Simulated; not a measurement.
# Tc of LuBi (Fm-3m) from its phonons, part 2 of 2

Aim: the phonon-mediated transition temperature of LuBi (Fm-3m) at ambient pressure, over a range of μ*. The cell shown first is a relaxed one, from steps not shown here.

DFT PBEsol, scalar-relativistic, plane waves, PAW.

So far, log mean phonon energy ħω_log (meV): step 2 (resistivity: q 2×2×2, k 6×6×6, scattering 12×12×12) 9.80.

## 3. Electron–phonon run: q 3×3×3, k 9×9×9, scattering 12×12×12

The next rung changes the q mesh, which sets the reach of the force constants and couplings; the k mesh of the density and its response.

input.yaml

```yaml
crystal:
  lattice:
    - [0.0, 3.0672106035, 3.0672106035]
    - [3.0672106035, 0.0, 3.0672106035]
    - [3.0672106035, 3.0672106035, 0.0]
  atoms:
    - { symbol: Lu, position: [0.5, 0.5, 0.5] }
    - { symbol: Bi, position: [0.0, 0.0, 0.0] }
kpoints:
  mp_grid: { grid: [9, 9, 9] }
hamiltonian:
  xc: pbesol
scf:
  occupations: { method: methfessel_paxton, width: 0.2 }
output:
  eigenvalues: true
phonons:
  method: dfpt
  qmesh: [3, 3, 3]
  temperatures: { t_max: 1000, t_step: 50 }
  qpath:
    path:
      - [[0.0, 0.0, 0.0], [0.5, 0.0, 0.5], [0.625, 0.25, 0.625]]
      - [[0.375, 0.375, 0.75], [0.0, 0.0, 0.0], [0.5, 0.5, 0.5], [0.5, 0.25, 0.75], [0.5, 0.0, 0.5]]
    npoints: 10
  electrical_resistivity:
    mesh: [12, 12, 12]
    temperatures: [20.0, 50.0, 80.0, 100.0, 150.0, 200.0, 273.0, 300.0, 400.0, 500.0, 600.0, 800.0]
  superconductivity: { mesh: [12, 12, 12] }
```

Run with:

```console
$ dft run input.yaml --threads 4 --pin off --max-ram 10240MiB --backend cpu --events-out ev --progress --plain --runs-dir out
```

Numbers of over 12 decimals in the logs are rounded to 6 here.

The program printed:

```text
[...]
Crystal: 2 atoms, lattice volume = 57.711 Å³
Basis set: ecut = 420 eV, 1139 PW (Γ), exchange–correlation on 60×60×60 points (8 copies of the dense FFT grid, shifted against one another)
Bands: 24, of which v1, the nominal top of the filled ones, is band 20 counted from 1 (19 counted from 0)
Symmetry: 48 space group operations
k-points: 35 of 729
[...]
SCF iter   1: F=—  HF=-26855.005092 eV  |F-HF|=—  |Δ(HF+E_count)|=         —  Δρ=2.05e-3  dr2=2.95e-3  ethr=1.77e-3  ⟨swp⟩=5.2  Hψ=3935  notcnv=0
[...]
SCF iter  10: F=-26855.001590 eV  HF=-26855.001590 eV  |F-HF|=1.09e-11  |Δ(HF+E_count)|=  1.02e-10  S|Δr|=    0.00e0  Δρ=1.41e-7  dr2=7.14e-12  ethr=1.00e-12  ⟨swp⟩=7.7  Hψ=6857  notcnv=0
SCF 1 converged in 10 iterations: F = -26855.001590 eV  dr2 = 7.14e-12
[...]
SCF iter   5: F=-26855.001590 eV  HF=-26855.001590 eV  |F-HF|=7.28e-12  |Δ(HF+E_count)|=  3.64e-12  S|Δr|=    0.00e0  Δρ=3.01e-8  dr2=3.68e-13  ethr=1.00e-12  ⟨swp⟩=4.7  Hψ=3185  notcnv=0
SCF 2 converged in 5 iterations: F = -26855.001590 eV  dr2 = 3.68e-13
[...]
NSCF: frozen V_eff on 35 k-points
[...]
SCF iter   1: F=—  HF=-26855.005092 eV  |F-HF|=—  |Δ(HF+E_count)|=         —  Δρ=2.05e-3  dr2=2.95e-3  ethr=1.77e-3  ⟨swp⟩=5.2  Hψ=3935  notcnv=0
[...]
SCF iter  10: F=-26855.001590 eV  HF=-26855.001590 eV  |F-HF|=1.46e-11  |Δ(HF+E_count)|=  1.02e-10  S|Δr|=    0.00e0  Δρ=1.41e-7  dr2=7.17e-12  ethr=1.00e-12  ⟨swp⟩=3.9  Hψ=4144  notcnv=0
SCF 3 converged in 10 iterations: F = -26855.001590 eV  dr2 = 7.17e-12
[...]
SCF converged after 10 iterations
[...]
Free energy (F): -26855.001590 eV
[...]
Internal energy: -26854.999113 eV  (E = F + TS)
E sigma→0 (E₀):  -26855.000971 eV
Entropy (-TS):   -0.002477 eV (-1.238 meV/atom)
Fermi energy:    13.180069 eV
[...]
--- Band table (eV; the first three rows and the last of 35) ---
  k-point 0: bands = [... 16 lower, 7.6114, 14.0796, 14.0796, 14.0796, 14.2632, 14.2632, 14.2632, 15.1224]
  k-point 1: bands = [... 16 lower, 7.6115, 12.3899, 13.2035, 13.2035, 14.4974, 14.5168, 14.5168, 16.0728]
  k-point 2: bands = [... 16 lower, 7.6119, 10.5827, 12.2789, 12.2789, 14.5735, 14.9002, 14.9002, 17.5340]
  k-point 34: bands = [... 16 lower, 7.6165, 9.7578, 10.4574, 10.7366, 15.1889, 15.2511, 16.0457, 16.8045]
[...]
ASR residual: 1.684e-4 → 0.000e0 eV/Å²; symmetrization residual: 4.559e-7 eV/Å²
  ASR residual per site (eV/Å²): 1.68e-4 7.26e-5
  Γ frequencies (cm⁻¹): 0.00 0.00 0.00 120.87 120.87 120.87
--- Phonons (arbitrary-q DFPT): 4 irreducible q on the 3×3×3 mesh ---
[...]
interpolated dispersion: 62 rows × 6 modes
[...]
--- Electrical resistivity: potentials and phonons of a 3×3×3 supercell ---
[...]
at the Fermi level of each mesh (of a tensor a third of its trace):
[...]
12×12×12                     0.1450              2.5669    0.1178    0.1273          10.235
          6×6×6                     0.1704              2.1041    0.1313    0.1404          10.951
          3×3×3                     0.2408              1.6118    0.1101    0.1222          11.161
  resistivity on the deck's mesh, µΩ·cm:
[...]
20.00     1.8824e-1              no     1.8824e-1     1.8824e-1     1.8824e-1       2.6150e-1         1.9697e-1
     50.00      1.9405e0              no      1.9405e0      1.9405e0      1.9405e0        2.2114e0          1.8396e0
     80.00      4.6377e0              no      4.6377e0      4.6377e0      4.6377e0        4.8594e0          4.3514e0
    100.00      6.4341e0              no      6.4341e0      6.4341e0      6.4341e0        6.6126e0          6.0251e0
    150.00      1.0703e1              no      1.0703e1      1.0703e1      1.0703e1        1.0844e1          1.0009e1
    200.00      1.4791e1              no      1.4791e1      1.4791e1      1.4791e1        1.4943e1          1.3828e1
    273.00      2.0624e1              no      2.0624e1      2.0624e1      2.0624e1        2.0826e1          1.9279e1
    300.00      2.2761e1              no      2.2761e1      2.2761e1      2.2761e1        2.2988e1          2.1277e1
    400.00      3.0622e1              no      3.0622e1      3.0622e1      3.0622e1        3.0957e1          2.8627e1
    500.00      3.8417e1              no      3.8417e1      3.8417e1      3.8417e1        3.8891e1          3.5918e1
    600.00      4.6147e1              no      4.6147e1      4.6147e1      4.6147e1        4.6794e1          4.3151e1
    800.00      6.1368e1              no      6.1368e1      6.1367e1      6.1368e1        6.2505e1          5.7405e1
[...]
vibrations of 27 cells: unjudged by the run; compare a larger repeat
[...]
--- Superconductivity: potentials and phonons of a 3×3×3 supercell ---
           mesh         λ    ħω_log (meV)  μ* declared at (meV)
       12×12×12    0.1178          10.235               12.284
          6×6×6    0.1313          10.951               12.545
          3×3×3    0.1101          11.161               12.412
  λ by the species' shares of the modes' patterns: Lu 0.0596, Bi 0.0582
[...]
0.08      0.000         0.000    none_found    none_found    none_found    none_found     none_found
      0.10      0.000         0.000    none_found    none_found    none_found    none_found     none_found
      0.12          -             -    none_found    none_found    none_found    none_found     none_found
      0.13          -             -    none_found    none_found    none_found    none_found     none_found
      0.14          -             -    none_found    none_found    none_found    none_found     none_found
      0.16          -             -    none_found    none_found    none_found    none_found     none_found
      0.20          -             -    none_found    none_found    none_found    none_found     none_found
  none_found: no transition down to 0.1 K
[...]
vibrations of 27 cells: unjudged by the run; compare a larger repeat
[...]
```

Wall time 3.7 min (4 threads of Intel Xeon Platinum 8375C at 2.90GHz (Ice Lake), shared host); peak memory 4.5 GiB; 14 min of CPU time.

This step gave:

| Property | Result |
| --- | --- |
| zero point energy | 0.03258 eV/cell |
| highest frequency, solved or plainly interpolated | 127.7 cm⁻¹ |
| Debye temperature (second moment) | 173 K |
| resistivity at 300 K | 22.76 μΩ cm |
| coupling constant λ | 0.1178 |
| density of states at the Fermi level | 0.145 states/eV a spin and cell |
| log mean phonon energy ħω_log | 10.24 meV |
| transport coupling constant λ_tr | 0.1273, 0.1273, 0.1273 (xx, yy, zz) |
| Drude plasma energy | 2.567, 2.567, 2.567 eV (xx, yy, zz) |
| resistivity times mean free path | 55.05, 55.05, 55.05 × 10⁻¹⁶ Ω m² (xx, yy, zz) |
| second-moment phonon energy ħω₂ | 12.28 meV |
| coupling λ by branch | 0.0133, 0.0132, 0.0161, 0.0295, 0.0236, 0.0221 (branches by rank of frequency) |

An empty cell: under 1 mK by a formula, or no transition down to the floor of the Eliashberg search. Transition temperatures:

| μ* | McMillan Tc (K) | Allen–Dynes Tc (K) |
| --- | --- | --- |
| 0.08 | - | - |
| 0.1 | - | - |
| 0.12 | - | - |
| 0.13 | - | - |
| 0.14 | - | - |
| 0.16 | - | - |
| 0.2 | - | - |

For the log mean phonon energy ħω_log, step 2 gave 9.80 meV; this run, with k-mesh 9×9×9 and q mesh 3×3×3, gives 10.2 meV (+4 %).

## 4. Resistivity: q 4×4×4, k 12×12×12, scattering 16×16×16

The next rung changes the q mesh, which sets the reach of the force constants and couplings; the k mesh of the density and its response; the scattering mesh, which samples the Fermi surface.

input.yaml, the sections that differ from step 3:

```yaml
kpoints:
  mp_grid: { grid: [12, 12, 12] }
phonons:
  method: dfpt
  qmesh: [4, 4, 4]
  temperatures: { t_max: 1000, t_step: 50 }
  qpath:
    path:
      - [[0.0, 0.0, 0.0], [0.5, 0.0, 0.5], [0.625, 0.25, 0.625]]
      - [[0.375, 0.375, 0.75], [0.0, 0.0, 0.0], [0.5, 0.5, 0.5], [0.5, 0.25, 0.75], [0.5, 0.0, 0.5]]
    npoints: 10
  electrical_resistivity:
    mesh: [16, 16, 16]
    temperatures: [20.0, 50.0, 80.0, 100.0, 150.0, 200.0, 273.0, 300.0, 400.0, 500.0, 600.0, 800.0]
  superconductivity: { mesh: [16, 16, 16] }
# crystal, hamiltonian, scf, output: as in step 3
```

The program printed:

```text
[...]
Crystal: 2 atoms, lattice volume = 57.711 Å³
Basis set: ecut = 420 eV, 1139 PW (Γ), exchange–correlation on 60×60×60 points (8 copies of the dense FFT grid, shifted against one another)
Bands: 24, of which v1, the nominal top of the filled ones, is band 20 counted from 1 (19 counted from 0)
Symmetry: 48 space group operations
k-points: 72 of 1728
[...]
SCF iter   1: F=—  HF=-26855.006632 eV  |F-HF|=—  |Δ(HF+E_count)|=         —  Δρ=1.98e-3  dr2=2.54e-3  ethr=1.77e-3  ⟨swp⟩=5.2  Hψ=8128  notcnv=0
[...]
SCF iter  10: F=-26855.003290 eV  HF=-26855.003290 eV  |F-HF|=1.09e-11  |Δ(HF+E_count)|=    0.00e0  S|Δr|=    0.00e0  Δρ=8.56e-9  dr2=2.57e-14  ethr=1.00e-12  ⟨swp⟩=7.4  Hψ=9998  notcnv=0
SCF 1 converged in 10 iterations: F = -26855.003290 eV  dr2 = 2.57e-14
[...]
SCF iter   5: F=-26855.003290 eV  HF=-26855.003290 eV  |F-HF|=7.28e-12  |Δ(HF+E_count)|=  7.28e-12  S|Δr|=    0.00e0  Δρ=1.31e-7  dr2=6.91e-12  ethr=1.00e-12  ⟨swp⟩=4.6  Hψ=5854  notcnv=0
SCF 2 converged in 5 iterations: F = -26855.003290 eV  dr2 = 6.91e-12
[...]
SCF iter   1: F=—  HF=-26855.006632 eV  |F-HF|=—  |Δ(HF+E_count)|=         —  Δρ=1.98e-3  dr2=2.54e-3  ethr=1.77e-3  ⟨swp⟩=5.2  Hψ=8128  notcnv=0
[...]
SCF iter  10: F=-26855.003290 eV  HF=-26855.003290 eV  |F-HF|=1.46e-11  |Δ(HF+E_count)|=    0.00e0  S|Δr|=    0.00e0  Δρ=8.12e-9  dr2=2.27e-14  ethr=1.00e-12  ⟨swp⟩=3.6  Hψ=4635  notcnv=0
SCF 3 converged in 10 iterations: F = -26855.003290 eV  dr2 = 2.27e-14
[...]
SCF converged after 10 iterations
[...]
Free energy (F): -26855.003290 eV
[...]
Internal energy: -26855.003825 eV  (E = F + TS)
E sigma→0 (E₀):  -26855.003424 eV
Entropy (-TS):   0.000534 eV (0.267 meV/atom)
Fermi energy:    13.080939 eV
[...]
--- Band table (eV; the first three rows and the last of 72) ---
  k-point 0: bands = [... 16 lower, 7.6089, 14.0835, 14.0835, 14.0835, 14.2623, 14.2623, 14.2623, 15.1216]
  k-point 1: bands = [... 16 lower, 7.6089, 12.8717, 13.4637, 13.4637, 14.4501, 14.4501, 14.4882, 15.7391]
  k-point 2: bands = [... 16 lower, 7.6091, 11.4578, 12.7153, 12.7153, 14.5178, 14.6827, 14.6827, 16.7931]
  k-point 71: bands = [... 16 lower, 7.6150, 10.2780, 10.2780, 10.3381, 15.4158, 15.4992, 15.4992, 16.7947]
[...]
ASR residual: 4.959e-6 → 0.000e0 eV/Å²; symmetrization residual: 5.057e-7 eV/Å²
  ASR residual per site (eV/Å²): 4.96e-6 4.26e-7
  Γ frequencies (cm⁻¹): 0.00 0.00 0.00 118.78 118.78 118.78
--- Phonons (arbitrary-q DFPT): 8 irreducible q on the 4×4×4 mesh ---
[...]
interpolated dispersion: 62 rows × 6 modes
[...]
--- Electrical resistivity: potentials and phonons of a 4×4×4 supercell ---
[...]
at the Fermi level of each mesh (of a tensor a third of its trace):
[...]
16×16×16                     0.1545              2.7853    0.1276    0.1374          10.181
          8×8×8                     0.1526              2.3068    0.1220    0.1313          10.598
          4×4×4                     0.1488              1.7421    0.1194    0.1283          10.711
  resistivity on the deck's mesh, µΩ·cm:
[...]
20.00     1.7564e-1              no     1.7564e-1     1.7564e-1     1.7564e-1       2.3865e-1         1.8956e-1
     50.00      1.7577e0              no      1.7577e0      1.7577e0      1.7577e0        2.0078e0          1.6879e0
     80.00      4.2291e0              no      4.2291e0      4.2291e0      4.2291e0        4.4350e0          3.9920e0
    100.00      5.8803e0              no      5.8803e0      5.8803e0      5.8802e0        6.0455e0          5.5314e0
    150.00      9.8092e0              no      9.8092e0      9.8092e0      9.8091e0        9.9392e0          9.2024e0
    200.00      1.3577e1              no      1.3577e1      1.3577e1      1.3577e1        1.3719e1          1.2728e1
    273.00      1.8960e1              no      1.8960e1      1.8960e1      1.8960e1        1.9153e1          1.7769e1
    300.00      2.0932e1              no      2.0932e1      2.0932e1      2.0932e1        2.1150e1          1.9618e1
    400.00      2.8187e1              no      2.8187e1      2.8187e1      2.8187e1        2.8517e1          2.6423e1
    500.00      3.5378e1              no      3.5378e1      3.5378e1      3.5378e1        3.5851e1          3.3179e1
    600.00      4.2510e1              no      4.2510e1      4.2510e1      4.2510e1        4.3162e1          3.9889e1
    800.00      5.6619e1              no      5.6619e1      5.6619e1      5.6619e1        5.7742e1          5.3186e1
[...]
vibrations of 64 cells: unjudged by the run; compare a larger repeat
[...]
--- Superconductivity: potentials and phonons of a 4×4×4 supercell ---
           mesh         λ    ħω_log (meV)  μ* declared at (meV)
       16×16×16    0.1276          10.181               12.354
          8×8×8    0.1220          10.598               12.473
          4×4×4    0.1194          10.711               12.147
  λ by the species' shares of the modes' patterns: Lu 0.0645, Bi 0.0630
[...]
0.08      0.000         0.000    none_found    none_found    none_found    none_found     none_found
      0.10      0.000         0.000    none_found    none_found    none_found    none_found     none_found
      0.12          -             -    none_found    none_found    none_found    none_found     none_found
      0.13          -             -    none_found    none_found    none_found    none_found     none_found
      0.14          -             -    none_found    none_found    none_found    none_found     none_found
      0.16          -             -    none_found    none_found    none_found    none_found     none_found
      0.20          -             -    none_found    none_found    none_found    none_found     none_found
  none_found: no transition down to 0.1 K
[...]
vibrations of 64 cells: unjudged by the run; compare a larger repeat
[...]
```

Elapsed: 15 min, on 4 threads; peak memory 9.5 GiB.

This step gave:

| Item | Value |
| --- | --- |
| zero point energy | 0.03269 eV/cell |
| highest frequency, solved or plainly interpolated | 129.2 cm⁻¹ |
| resistivity at 300 K | 20.93 μΩ cm |
| coupling constant λ | 0.1276 |
| density of states at the Fermi level | 0.1545 states/eV a spin and cell |
| log mean phonon energy ħω_log | 10.18 meV |
| transport coupling constant λ_tr | 0.1374, 0.1374, 0.1374 (xx, yy, zz) |
| Drude plasma energy | 2.785, 2.785, 2.785 eV (xx, yy, zz) |
| resistivity times mean free path | 48.71, 48.71, 48.71 × 10⁻¹⁶ Ω m² (xx, yy, zz) |
| second-moment phonon energy ħω₂ | 12.35 meV |
| coupling λ by branch | 0.0138, 0.0147, 0.0167, 0.0304, 0.0243, 0.0278 (branches by rank of frequency) |

An empty cell: under 1 mK by a formula, or no transition down to the floor of the Eliashberg search. Transition temperatures:

| μ* | McMillan Tc (K) | Allen–Dynes Tc (K) |
| --- | --- | --- |
| 0.08 | - | - |
| 0.1 | - | - |
| 0.12 | - | - |
| 0.13 | - | - |
| 0.14 | - | - |
| 0.16 | - | - |
| 0.2 | - | - |

The Eliashberg function α²F has structure finer than the step of the table below, so its rows give means over 0.5 meV, whole bins alone (the curve runs from 0.062 to 15.9 meV). Peaks (meV: height): α²F 14.54: 0.452, 14.92: 0.574, 15.17: 0.539; α²F tr 14.54: 0.545, 14.92: 0.680.

Table of Eliashberg function α²F by phonon energy; means over each step:

| phonon energy (meV) | α²F | α²F tr |
| --- | --- | --- |
| 0.5 | 6.3e-6 | 0 |
| 1.0 | 2.2e-4 | 6.3e-5 |
| 1.5 | 0.00129 | 5.2e-4 |
| 2.0 | 0.00210 | 0.00124 |
| 2.5 | 0.00282 | 0.00212 |
| 3.0 | 0.00359 | 0.00294 |
| 3.5 | 0.00466 | 0.00407 |
| 4.0 | 0.00681 | 0.00688 |
| 4.5 | 0.0170 | 0.0213 |
| 5.0 | 0.0459 | 0.0561 |
| 5.5 | 0.0339 | 0.0386 |
| 6.0 | 0.0240 | 0.0273 |
| 6.5 | 0.0190 | 0.0211 |
| 7.0 | 0.0161 | 0.0170 |
| 7.5 | 0.0140 | 0.0140 |
| 8.0 | 0.0124 | 0.0117 |
| 8.5 | 0.0112 | 0.00982 |
| 9.0 | 0.0100 | 0.00817 |
| 9.5 | 0.00888 | 0.00683 |
| 10.0 | 0.00790 | 0.00597 |
| 10.5 | 0.00749 | 0.00598 |
| 11.0 | 0.00893 | 0.00731 |
| 11.5 | 0.00306 | 0.00312 |
| 12.0 | 0.00144 | 0.00136 |
| 12.5 | 0.00915 | 0.00787 |
| 13.0 | 0.0160 | 0.0121 |
| 13.5 | 0.0450 | 0.0350 |
| 14.0 | 0.134 | 0.119 |
| 14.5 | 0.355 | 0.399 |
| 15.0 | 0.495 | 0.575 |
| 15.5 | 0.145 | 0.170 |

The Eliashberg function α²F has structure finer than the step of the table below, so its rows give means over 0.5 meV, whole bins alone (the curve runs from 0.062 to 15.9 meV). Peaks (meV: height): α²F 14.54: 0.452, 14.92: 0.574, 15.17: 0.539; Lu 14.54: 0.231, 14.92: 0.300, 15.17: 0.279; Bi 14.54: 0.222, 14.92: 0.275, 15.17: 0.260.

Eliashberg function α²F against phonon energy; means over each step:

| phonon energy (meV) | α²F | Lu | Bi |
| --- | --- | --- | --- |
| 0.5 | 6.3e-6 | 0 | 0 |
| 1.0 | 2.2e-4 | 1.1e-4 | 1.1e-4 |
| 1.5 | 0.00129 | 6.0e-4 | 6.7e-4 |
| 2.0 | 0.00210 | 9.9e-4 | 0.00111 |
| 2.5 | 0.00282 | 0.00133 | 0.00151 |
| 3.0 | 0.00359 | 0.00168 | 0.00189 |
| 3.5 | 0.00466 | 0.00221 | 0.00247 |
| 4.0 | 0.00681 | 0.00327 | 0.00354 |
| 4.5 | 0.0170 | 0.00826 | 0.00871 |
| 5.0 | 0.0459 | 0.0230 | 0.0228 |
| 5.5 | 0.0339 | 0.0172 | 0.0167 |
| 6.0 | 0.0240 | 0.0122 | 0.0118 |
| 6.5 | 0.0190 | 0.00971 | 0.00934 |
| 7.0 | 0.0161 | 0.00819 | 0.00786 |
| 7.5 | 0.0140 | 0.00711 | 0.00688 |
| 8.0 | 0.0124 | 0.00629 | 0.00614 |
| 8.5 | 0.0112 | 0.00563 | 0.00558 |
| 9.0 | 0.0100 | 0.00499 | 0.00502 |
| 9.5 | 0.00888 | 0.00445 | 0.00444 |
| 10.0 | 0.00790 | 0.00405 | 0.00383 |
| 10.5 | 0.00749 | 0.00414 | 0.00337 |
| 11.0 | 0.00893 | 0.00544 | 0.00353 |
| 11.5 | 0.00306 | 0.00160 | 0.00147 |
| 12.0 | 0.00144 | 4.7e-4 | 9.6e-4 |
| 12.5 | 0.00915 | 0.00324 | 0.00592 |
| 13.0 | 0.0160 | 0.00689 | 0.00911 |
| 13.5 | 0.0450 | 0.0209 | 0.0241 |
| 14.0 | 0.134 | 0.0655 | 0.0684 |
| 14.5 | 0.355 | 0.181 | 0.174 |
| 15.0 | 0.495 | 0.257 | 0.237 |
| 15.5 | 0.145 | 0.0760 | 0.0691 |

## 5. What came out

```json
{
  "meshes": "q 4×4×4, k 12×12×12, scattering 16×16×16",
  "coupling constant λ": "0.128",
  "log mean phonon energy ħω_log": "10.2 meV"
}
```

What this shows: In the last run (PBEsol, q 4×4×4, k 12×12×12, scattering 16×16×16), with λ = 0.13 and ħω_log = 10.2 meV, Tc at μ* = 0.13 is under 1 mK by the formulas. In that run Allen and Dynes's formula gives no transition above 0.05 K at μ* = 0.10 or more. By the run's own test λ is not converged in the fine mesh: it moves by 4 % between the two finest, and by up to 11 % in the other runs. The run's transport test calls it not converged in the mesh; ρ(300 K) moves by 36 % in the component that moves most. Over the runs, λ takes the values 0.121, 0.118 and 0.128, in the order shown. No spin–orbit coupling, which matters for Bi. μ* is a typed number, phonons are harmonic, and spin fluctuations are left out; with λ this near or under μ*(1 + 0.62 λ), the formulas give Tc only to its order of magnitude, or none.

[Logs are printed without paths, hosts, clocks, repeated set-up lines and the standing remarks that a program may print on its own settings, such as how far it seeks lower states.]

[Hosts, paths, dates, database ids (printed as entryN), source tags and the programs' standing remarks are cut or masked in the printed files.]
